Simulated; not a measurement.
# Simulated XPS, UPS and emission spectra of TlClO3, part 3 of 3

Aim: the valence spectrum of TlClO3 from He I to hard X-rays, and which orbitals make each feature.

DFT, PBEsol, plane-wave PAW, default files, scalar-relativistic (the session's first sound run).

So far. Step 2 (The base run): At this level the gap is 4.19 eV on the path.

## Step 4: With LDA

This step: DFT, LDA, plane-wave PAW, default files, scalar-relativistic.

The run is repeated with LDA on the same cell, to see how much the levels hang on the functional.

The input, input.yaml:

```yaml
crystal:
  lattice:
    - [3.0581877643, 1.765645529, 2.908599315]
    - [-3.0581877643, 1.765645529, 2.908599315]
    - [0.0, -3.5312910579, 2.908599315]
  atoms:
    - { symbol: Tl, position: [0.999344, 0.999344, 0.999344] }
    - { symbol: Cl, position: [0.511158, 0.511158, 0.511158] }
    - { symbol: O, position: [0.444228, 0.841042, 0.444228] }
    - { symbol: O, position: [0.444228, 0.444228, 0.841042] }
    - { symbol: O, position: [0.841042, 0.444228, 0.444228] }
kpoints:
  mp_grid: { grid: [6, 6, 6] }
  band_path:
    path:
      - [[0.0, 0.0, 0.0], [0.5, 0.5, 0.5], [0.587666, 0.412334, 0.5]]
      - [[0.5, -0.412334, 0.412334], [0.5, 0.0, 0.0], [0.0, 0.0, 0.0], [0.456167, -0.456167, 0.0]]
      - [[0.543833, 0.0, 0.456167], [0.5, 0.0, 0.5], [0.0, 0.0, 0.0]]
    npoints: 12
scf:
  occupations: { method: fermi_dirac, width: 0.02 }
  n_extra_bands: 14
hamiltonian:
  xc: lda
  pseudopotentials: { kind: paw }
output:
  forces: true
  stress: true
  dos:
    projected: true
    de: 0.05
    e_range: [-28, 12]
    nscf_kmesh: { grid: [10, 10, 10] }
  fatbands: true
```

Launch:

```
> dft run input.yaml --threads 2 --pin off --max-ram 4096MiB --backend cpu --events-out ev --progress --plain --runs-dir out
```

Numbers of over 12 decimals in the logs are rounded to 6 here.

The log of the run:

```text
[...]
Crystal: 5 atoms, lattice volume = 94.233 Å³
Basis set: ecut = 420 eV, 1857 PW (Γ)
Bands: 33, of which v1, the nominal top of the filled ones, is band 19 counted from 1 (18 counted from 0)
Symmetry: 6 space group operations
[...]
k-points: 32 of 216 (time reversal used)
[...]
SCF iter   1: F=—  HF=-13850.056448 eV  |F-HF|=—  |Δ(HF+E_count)|=         —  Δρ=1.04e-2  dr2=9.89e-2  ethr=1.77e-3  ⟨swp⟩=6.3  Hψ=5474  notcnv=0  defer=55
[...]
SCF iter   7: F=-13850.026614 eV  HF=-13850.026614 eV  |F-HF|=1.29e-8  |Δ(HF+E_count)|=   4.56e-7  Δρ=4.60e-6  dr2=1.90e-8  ethr=2.63e-10  ⟨swp⟩=10.2  Hψ=5810  notcnv=0
SCF 1 converged in 7 iterations: F = -13850.026614 eV  dr2 = 1.90e-8
[...]
SCF converged after 7 iterations
Free energy (F): -13850.026614 eV
[...]
Internal energy: -13850.026614 eV  (E = F + TS)
E sigma→0 (E₀):  -13850.026614 eV
Fermi energy:    4.706036 eV
[...]
--- Forces (eV/Å), atoms counted from 1 ---
  atom   1  Tl    -0.00000000     0.00000000     0.11902011
  atom   2  Cl     0.00000000     0.00000000     0.46035161
  atom   3  O      0.42894768    -0.24765306    -0.19311509
  atom   4  O      0.00000000     0.49530611    -0.19311509
  atom   5  O     -0.42894768    -0.24765306    -0.19311509
  max |Σ_I F_I| component: 2.64e-5 eV/Å
--- Stress (GPa, compression-positive) ---
       -5.568124      -0.000000      -0.000000
       -0.000000      -5.568124       0.000000
       -0.000000       0.000000      -3.471828
  P = ⅓ Tr σ = -4.8694 GPa (-48.694 kbar)
--- Band table (eV; the first three rows and the last of 32) ---
  k-point 0: bands = [... 15 lower, 1.0869, 1.0869, 2.1467, 2.1809, 8.1340, 8.8104, 8.8104, 9.8786, ... 10 higher]
  k-point 1: bands = [... 15 lower, 1.1215, 1.3549, 2.1704, 2.1878, 7.9771, 8.5997, 8.8650, 9.4365, ... 10 higher]
  k-point 2: bands = [... 15 lower, 1.1830, 1.8455, 2.1476, 2.3153, 7.1678, 8.6598, 8.9815, 9.0534, ... 10 higher]
  k-point 31: bands = [... 15 lower, 1.5061, 1.5061, 2.3898, 2.6483, 6.8301, 7.1796, 7.1796, 9.0889, ... 10 higher]
```

Run time: 52 s. Hardware: 2 threads of Arm Neoverse N1, shared host; peak memory 0.43 GiB.

Numbers from this step:

```
free energy                  : -13850.0266 eV
Fermi energy                 : 4.706 eV
pressure                     : -4.869 GPa
gap on the k-mesh            : 4.101 eV
gap on the path              : 4.093 eV
least direct gap on the path : 4.182 eV
valence top on path          : 0.0081 eV
```

Electronic bands along the path, in eV, zero at the valence-band maximum; v1 is the highest filled band, c1 the lowest empty one:

```
     point     v4     v3     v2     v1    c1    c2    c3    c4
         Γ  -1.56  -1.56  -0.50  -0.47  5.49  6.16  6.16  7.23
   halfway  -1.36  -1.36  -0.36  -0.14  4.61  5.21  5.21  6.70
         T  -1.14  -1.14  -0.26   0.00  4.18  4.53  4.53  6.44
   halfway  -1.16  -1.15  -0.27   0.00  4.23  4.56  4.56  6.42
        H2  -1.18  -1.16  -0.30  -0.01  4.35  4.65  4.66  6.36
jump to H0  -1.18  -1.16  -0.30  -0.01  4.35  4.65  4.66  6.36
   halfway  -1.53  -0.71  -0.49  -0.24  4.88  5.35  5.83  6.13
         L  -1.44  -0.59  -0.51  -0.23  4.10  5.80  6.40  6.70
   halfway  -1.50  -1.04  -0.49  -0.41  4.94  6.01  6.27  6.49
         Γ  -1.56  -1.56  -0.50  -0.47  5.49  6.16  6.16  7.23
   halfway  -1.56  -0.71  -0.51  -0.38  5.23  5.41  6.35  6.48
        S0  -1.40  -0.95  -0.46  -0.19  4.87  5.20  5.66  5.99
jump to S2  -1.40  -0.95  -0.46  -0.19  4.87  5.20  5.66  5.99
   halfway  -1.36  -1.00  -0.45  -0.19  4.85  5.21  5.64  5.97
         F  -1.35  -1.02  -0.45  -0.18  4.85  5.22  5.64  5.97
   halfway  -1.44  -1.17  -0.46  -0.28  4.95  5.59  6.03  6.29
         Γ  -1.56  -1.56  -0.50  -0.47  5.49  6.16  6.16  7.23
```

Of the projections kept (Tl s, Tl p, Tl d, Cl s, Cl p, O s, O p, not projected), the largest for each band there; the rest of the weight can lie on other orbitals:

```
point        v4        v3        v2        v1         c1         c2         c3         c4
    Γ  O p 0.93  O p 0.93  O p 0.76  O p 0.99  Tl p 0.66  Tl p 0.53  Tl p 0.53  Tl p 0.39
    T  O p 0.93  O p 0.93  O p 1.00  O p 0.62  Tl p 0.67  Tl p 0.35  Tl p 0.35  Tl p 0.53
   H2  O p 0.88  O p 0.91  O p 0.99  O p 0.64  Tl p 0.67  Tl p 0.35  Tl p 0.38  Tl p 0.51
   H0  O p 0.88  O p 0.91  O p 0.99  O p 0.64  Tl p 0.67  Tl p 0.35  Tl p 0.38  Tl p 0.51
    L  O p 0.95  O p 0.72  O p 0.99  O p 0.68  Tl p 0.77  Cl p 0.41  Tl p 0.41  Tl p 0.93
    Γ  O p 0.93  O p 0.93  O p 0.76  O p 0.99  Tl p 0.66  Tl p 0.53  Tl p 0.53  Tl p 0.39
```

The DOS has structure finer than the step of the table below, so its rows give means over 1 eV, whole bins alone (the curve runs from -25.3 to 14.0 eV). Peaks (eV: height): total -23.8: 19.7, -18.6: 26.9, -8.8: 99.6, -6.2: 14.9; O 2p -6.2: 7.37, -2.7: 5.48, -1.5: 7.25, -0.5: 12.4; Tl 5d -8.8: 98.6; Cl 3p -18.6: 6.59, -6.9: 2.48, -6.2: 3.94, 6.4: 1.49; O 2s -23.8: 6.74, -18.6: 18.4, -10.6: 3.23, -6.2: 2.97.

Table of DOS by E, zero at the valence-band maximum; means over each step; 7 of 8 lines; values in states/eV/cell:

```
E (eV)  total    O 2p    Tl 5d   Cl 3p     O 2s    Tl 6s    Cl 3s
   -24   2.00   0.259   1.5e-4  0.0631    0.683  0.00118    0.933
   -23      0       0        0       0        0        0        0
   -22      0       0        0       0        0        0        0
   -21      0       0        0       0        0        0        0
   -20      0       0        0       0        0        0        0
   -19   4.00   0.202  0.00109   0.988     2.72  0.00212   5.4e-5
   -18      0       0        0       0        0        0        0
   -17      0       0        0       0        0        0        0
   -16      0       0        0       0        0        0        0
   -15      0       0        0       0        0        0        0
   -14      0       0        0       0        0        0        0
   -13      0       0        0       0        0        0        0
   -12      0       0        0       0        0        0        0
   -11   1.72   0.252   0.0172   0.167    0.812  0.00620    0.429
   -10  0.280  0.0409  0.00136  0.0227    0.134  0.00252   0.0720
    -9  10.00  0.0574     9.90  0.0228   0.0114   6.7e-4  0.00530
    -8      0       0        0       0        0        0        0
    -7   2.43    1.03   0.0373   0.900    0.317   0.0283   0.0123
    -6   3.57    1.76   0.0214   0.953    0.725   0.0245   0.0115
    -5      0       0        0       0        0        0        0
    -4   1.58   0.687  0.00178  0.0255   0.0215    0.788  0.00151
    -3   2.34    1.91  0.00447  0.0147   0.0115    0.202  0.00114
    -2   2.61    2.03  0.00513  0.0392   0.0167    0.347  0.00414
    -1   4.17    3.42  0.00711  0.0687  0.00908    0.469  0.00897
     0   3.29    2.71  0.00230   0.201  0.00431   0.0834    0.138
     1      0       0        0       0        0        0        0
     2      0       0        0       0        0        0        0
     3      0       0        0       0        0        0        0
     4  0.478  0.0344   1.1e-4  0.0317   0.0407  0.00306  0.00654
     5   3.12   0.490   8.7e-4   0.415    0.183   0.0216   0.0273
     6   4.72    1.07   7.1e-4    1.07    0.110   0.0102   0.0391
     7   3.44    1.17   4.5e-4   0.680   0.0830  0.00625    0.237
     8  0.244  0.0912        0  0.0379  0.00397   4.1e-4   0.0255
     9      0       0        0       0        0        0        0
    10  0.968  0.0292        0  0.0100  0.00226   2.5e-4  0.00468
    11   2.28  0.0485        0  0.0162  0.00338   3.9e-4  0.00755
    12   2.42  0.0600        0  0.0139  0.00325   1.9e-4  0.00324
    13   3.73  0.0895        0  0.0217  0.00616   3.3e-4  0.00595
```

This run's widths, added to any smearing of the DOS itself: Gaussian 0.45 eV, Lorentzian 0.2 eV plus 0.05 an eV of depth. Table of intensity by binding energy, zero at the valence-band maximum; values in % of the maximum within 13 eV:

```
binding energy (eV)  40.8 eV  1253.6 eV  1486.7 eV  9251.7 eV
                 -1     1.06      0.265      0.245      0.283
                  0     16.1       2.31       1.96       2.22
                  1     21.0       2.30       2.03       4.41
                  2     18.4       2.09       1.85       3.84
                  3     12.6       1.64       1.47       2.84
                  4     6.39       2.55       2.43       6.34
                  5     2.58       1.54       1.44       1.48
                  6     13.0       6.62       5.69       3.59
                  7     13.2       8.30       7.51       5.81
                  8     20.5       20.0       19.9       19.7
                  9     86.4       86.4       86.4       86.4
                 10     10.7       11.7       11.4       10.7
                 11     5.33       7.23       6.58       5.43
                 12     1.74       1.98       1.87       1.68
                 13    0.974       1.07       1.02      0.920
                 14    0.671      0.763      0.717      0.621
                 15    0.541      0.673      0.616      0.490
                 16    0.537      0.776      0.686      0.471
                 17    0.782       1.36       1.16      0.651
                 18     2.41       4.81       3.99       1.90
                 19     3.56       7.25       5.99       2.79
                 20    0.935       1.81       1.51      0.794
                 21    0.502      0.939      0.803      0.510
                 22    0.520       1.02      0.888      0.666
                 23     1.15       2.48       2.16       1.76
                 24     2.00       4.43       3.87       3.20
                 25    0.653       1.38       1.21      0.994
```

Spectra as before, but with a recipe of its own (widths, and in some runs the light), which changes peak heights and what is resolved: Gaussian 0.45 eV, Lorentzian 0.2 eV plus 0.05 times the binding energy, linear light, analyser at 10°, Fermi edge at 77 K; some photon energies differ too.

The two runs compared:

```
                         quantity  this run  base run  difference
             gap on the path (eV)    4.0926    4.1856     -0.0930
least direct gap on the path (eV)    4.1818    4.2866      -0.105
           gap on the k-mesh (eV)    4.1007    4.1942     -0.0935
```

The two runs differ clearly in the least direct gap on the path: 4.18 eV against 4.29 eV.

At this level the gap is 4.09 eV on the path.

## Step 5: Another try

In this try the input is made faulty on purpose, to show what that does.

This step: DFT, PBEsol, plane-wave PAW, default files, scalar-relativistic; changed: basis.ecutwfc = "520 ev", scf.max_iter = 75.

Edit input.yaml of step 4 so:

```diff
@@ -13,8 +13,2 @@
   mp_grid: { grid: [6, 6, 6] }
-  band_path:
-    path:
-      - [[0.0, 0.0, 0.0], [0.5, 0.5, 0.5], [0.587666, 0.412334, 0.5]]
-      - [[0.5, -0.412334, 0.412334], [0.5, 0.0, 0.0], [0.0, 0.0, 0.0], [0.456167, -0.456167, 0.0]]
-      - [[0.543833, 0.0, 0.456167], [0.5, 0.0, 0.5], [0.0, 0.0, 0.0]]
-    npoints: 12
 scf:
@@ -22,4 +16,5 @@
   n_extra_bands: 14
+  max_iter: 75
 hamiltonian:
-  xc: lda
+  xc: pbesol
   pseudopotentials: { kind: paw }
@@ -33,2 +28,3 @@
     nscf_kmesh: { grid: [10, 10, 10] }
-  fatbands: true
+basis:
+  ecutwfc: "520 ev"
```

The log of the run:

```text
Error: YAML parse error: error: line 30 column 12: unknown unit factor `ev` — a unit is read by its exact case: `eV` is a unit here, `ev` is not
  --> <input>:30:12
   |
28 |     nscf_kmesh: { grid: [10, 10, 10] }
29 | basis:
30 |   ecutwfc: "520 ev"
   |            ^ unknown unit factor `ev` — a unit is read by its exact case: `eV` is a unit here, `ev` is not
```

Run time: 0.03 s. Hardware: 2 threads; peak memory 0.022 GiB.

The input was rejected at the start.

The program's message: “Error: YAML parse error: error: line 30 column 12: unknown unit factor `ev` — a unit is read by its exact case: `eV` is a unit here, `ev` is not”

The change that led to it: basis.ecutwfc = "520 ev".

## Step 6: Other settings

This step: DFT, PBEsol, plane-wave PAW, default files, with spin-orbit coupling; changed: scf.eigensolver.kind = "davidson", basis.precision = "f64", basis.ecutwfc = "500 eV", hamiltonian.pseudopotentials = {"kind": "paw_fr"}, magnetization = {"noncollinear": true, "spin_orbit": true}.

Some settings are changed to see whether the read-outs move.

Edit input.yaml of step 5 so:

```diff
@@ -16,6 +16,6 @@
   n_extra_bands: 14
-  max_iter: 75
+  eigensolver: { kind: davidson }
 hamiltonian:
   xc: pbesol
-  pseudopotentials: { kind: paw }
+  pseudopotentials: { kind: paw_fr }
 output:
@@ -29,2 +29,6 @@
 basis:
-  ecutwfc: "520 ev"
+  precision: f64
+  ecutwfc: "500 eV"
+magnetization:
+  noncollinear: true
+  spin_orbit: true
```

The log of the run:

```text
[...]
Crystal: 5 atoms, lattice volume = 94.233 Å³
Basis set: ecut = 500 eV, 2411 PW (Γ), exchange–correlation on 72×72×72 points (8 copies of the dense FFT grid, shifted against one another)
Bands: 52, of which v1, the nominal top of the filled ones, is band 38 counted from 1 (37 counted from 0)
Symmetry: 6 space group operations + 6 with time reversal
[...]
k-points: 32 of 216 (time reversal used)
Projection manifold: j_resolved (fully-relativistic pseudo-atomic orbitals)
[...]
SCF iter   1: F=—  HF=-14074.145583 eV  |F-HF|=—  |Δ(HF+E_count)|=         —  Δρ=9.91e-2  dr2=1.82e1  dr2_m=0.00e0 (ungated)  ethr=1.00e-1  |M|=0.00e0 ∫|m|=0.00e0 μB  |m|>n=0.0e0 m-floor=0.0e0 τ_xc=0.0e0  β_m=0.30  ⟨swp⟩=5.8  Hψ=6167  notcnv=0
[...]
SCF iter  10: F=-14067.838480 eV  HF=-14067.838480 eV  |F-HF|=3.64e-9  |Δ(HF+E_count)|=   8.56e-8  Δρ=3.65e-6  dr2=1.46e-8  dr2_m=0.00e0 (ungated)  ethr=6.17e-10  |M|=0.00e0 ∫|m|=0.00e0 μB  |m|>n=0.0e0 m-floor=0.0e0 τ_xc=0.0e0  ⟨swp⟩=3.1  Hψ=3761  notcnv=0  defer=2
SCF 1 converged in 10 iterations: F = -14067.838480 eV  dr2 = 1.46e-8
  Residual-converged pass: ⟨swp⟩=3.0  Hψ=3160  notcnv=0  max |occ|·‖R‖ = 6.7e-6 eV (tolerance 6.7e-6 eV)  dr2=1.48e-8  dr2_m=0.00e0 (ungated)  dr2_onsite=9.17e-10  max |Δocc| = 0.0e0
[...]
SCF converged after 10 iterations
Magnetization: |M| = 0.0000 μB,  M = (+0.0000, +0.0000, +0.0000) μB
Absolute magnetization: 0.0000 μB (∫|m|)
  site 0: m = (+0.0000, +0.0000, +0.0000) μB, |m| = 0.0000 μB  (R = 1.24 Å)
  site 1: m = (+0.0000, +0.0000, +0.0000) μB, |m| = 0.0000 μB  (R = 0.62 Å)
  site 2: m = (+0.0000, +0.0000, +0.0000) μB, |m| = 0.0000 μB  (R = 0.62 Å)
  site 3: m = (+0.0000, +0.0000, +0.0000) μB, |m| = 0.0000 μB  (R = 0.62 Å)
  site 4: m = (+0.0000, +0.0000, +0.0000) μB, |m| = 0.0000 μB  (R = 0.62 Å)
Free energy (F): -14067.838480 eV
[...]
Internal energy: -14067.838480 eV  (E = F + TS)
E sigma→0 (E₀):  -14067.838480 eV
Fermi energy:    4.880209 eV
[...]
--- Forces (eV/Å), atoms counted from 1 ---
  atom   1  Tl     0.00000000     0.00000000     0.06970861
  atom   2  Cl     0.00000000     0.00000000     0.15830253
  atom   3  O      0.14899568    -0.08602269    -0.07603675
  atom   4  O      0.00000000     0.17204539    -0.07603675
  atom   5  O     -0.14899568    -0.08602269    -0.07603675
  max |Σ_I F_I| component: 9.91e-5 eV/Å
--- Stress (GPa, compression-positive) ---
       -2.443208       0.000000      -0.000000
        0.000000      -2.443208       0.000000
       -0.000000       0.000000      -1.370758
  P = ⅓ Tr σ = -2.0857 GPa (-20.857 kbar)
--- Band table (eV; the first three rows and the last of 32) ---
  k-point 0: bands = [... 34 lower, 2.4265, 2.4265, 2.4502, 2.4502, 7.9192, 7.9192, 9.0756, 9.0756, ... 10 higher]
  k-point 1: bands = [... 34 lower, 2.4395, 2.4404, 2.4671, 2.4695, 7.7720, 7.7972, 8.9102, 9.0070, ... 10 higher]
  k-point 2: bands = [... 34 lower, 2.4181, 2.4190, 2.5952, 2.5978, 7.2086, 7.2208, 8.8211, 8.9321, ... 10 higher]
  k-point 31: bands = [... 34 lower, 2.6554, 2.6554, 2.9178, 2.9178, 6.8082, 6.8082, 7.5428, 7.5428, ... 10 higher]
```

Run time: 3.8 min. Hardware: 2 threads; peak memory 0.93 GiB.

Numbers from this step:

```yaml
free_energy: -14067.8385 eV
fermi_energy: 4.880 eV
pressure: -2.086 GPa
gap_on_the_k_mesh: 3.890 eV
```

The DOS has structure finer than the step of the table below, so its rows give means over 2 eV, whole bins alone (the curve runs from -25.4 to 9.59 eV). Peaks (eV: height): total -23.9: 20, -18.8: 40.0, -10.2: 36.2, -8.0: 59.7; O 2p -2.7: 5.57, -1.5: 6.90, -0.5: 12.2, -0.2: 6.02; Tl 5d -10.2: 35.8, -8.0: 58.5; Cl 3p -18.8: 9.69, -6.9: 2.47, -6.2: 2.73, 6.2: 1.44; O 2s -23.9: 6.96, -18.8: 27.5.

DOS against E, zero at the valence-band maximum; means over each step; 7 of 8 lines; values in states/eV/cell:

```
E (eV)   total     O 2p    Tl 5d    Cl 3p     O 2s    Tl 6s    Cl 3s
   -24   1.000    0.127   7.7e-5   0.0312    0.348   5.8e-4    0.463
   -22       0        0        0        0        0        0        0
   -20       0        0        0        0        0        0        0
   -18    2.00   0.0958   5.3e-4    0.484     1.38  0.00102   2.7e-5
   -16       0        0        0        0        0        0        0
   -14       0        0        0        0        0        0        0
   -12  0.0542  0.00812  0.00190  0.00576   0.0246   6.5e-5   0.0130
   -10    2.95    0.145     1.99   0.0874    0.451  0.00393    0.244
    -8    3.12   0.0836     2.94   0.0691   0.0158  0.00343  0.00222
    -6    2.88     1.34   0.0504    0.885    0.494   0.0206   0.0107
    -4   0.987    0.449  0.00116   0.0150   0.0127    0.469   9.8e-4
    -2    3.34     2.80  0.00771   0.0414   0.0130    0.246  0.00337
     0    2.67     2.14  0.00207    0.115  0.00337    0.233   0.0707
     2       0        0        0        0        0        0        0
     4    1.10    0.104   2.7e-4   0.0646   0.0532  0.00665  0.00801
     6    3.63    0.874   5.9e-4    0.842    0.124   0.0114   0.0463
     8    1.27    0.445   1.8e-4    0.209   0.0277  0.00284    0.114
```

The two runs compared:

```
              quantity  this run  base run  difference
gap on the k-mesh (eV)    3.8904    4.1942      -0.304
```

The two runs differ clearly in the gap on the k-mesh: 3.89 eV against 4.19 eV.

The gap on the k-mesh moves by 0.30 eV at most against the base run.

## Step 7: What came out

```json
{
  "least gap on the mesh and the path": "4.19 eV",
  "strongest listed peak within 13 eV of the zero, at 1486.7 eV": "8.9 eV binding, mostly Tl 5d",
  "Tl 5d centre of the filled part": "-8.88 eV (10.0 states an atom)",
  "PBEsol (53 s on 2 threads)": "gap 4.19 eV, highest Al Kα peak within 13 eV at 8.9 eV (Tl 5d)",
  "spin–orbit (5.5 min on 2 threads)": "gap 3.88 eV, highest Al Kα peak within 13 eV at 8.0 eV (Tl 5d)",
  "LDA (52 s on 2 threads)": "gap 4.09 eV, highest Al Kα peak within 13 eV at 8.8 eV (Tl 5d)",
  "other settings (3.8 min on 2 threads)": "gap 3.89 eV, highest Al Kα peak within 13 eV at 8.0 eV (Tl 5d)"
}
```

TlClO3 is an insulator or semiconductor at the base level (gap 4.19 eV), and its valence spectrum changes with photon energy as the shells' cross sections do. At 1486.7 eV the valence spectrum has its highest listed peak within 13 eV at 8.9 eV (Tl 5d). The shell named is the one with most of the intensity, cross sections included, not always the one with most states there. With spin-orbit coupling on, the gap on the path moves from 4.19 to 3.88 eV. With LDA, the gap on the path moves from 4.19 to 4.09 eV. At 60 eV the area is led by Tl 5d (55 %), at 8047.8 eV by Tl 5d (81 %). Kohn–Sham levels aren't quasiparticle energies, so peak positions are approximate. Semilocal functionals underbind filled localised shells, so the Tl 5d peak should lie deeper in a measurement, and spin–orbit coupling splits d and f lines of heavy atoms. Each run has its own recipe for the spectra (widths, photon energies, in some runs the light), so peak heights and places can differ between runs for that reason too. The structure comes from a computed Materials Project entry, not from a measurement. Semilocal Kohn–Sham gaps are too small as a rule. Runs of this task that aren't shown: a run on the same cell and settings as one shown.

[Logs are printed without paths, hosts, clocks, repeated set-up lines and the standing remarks that a program may print on its own settings, such as how far it seeks lower states.]

[Hosts, paths, dates, database ids (printed as entryN), source tags and the programs' standing remarks are cut or masked in the printed files.]

[Maps of the electrostatic potential energy from the program leave out the sawtooth potential of an applied field or a dipole correction, so their vacuum need not be flat; work functions include it.]

[Peak lists hold at most the 14 tallest peaks of each spectrum; further lines can be left out.]
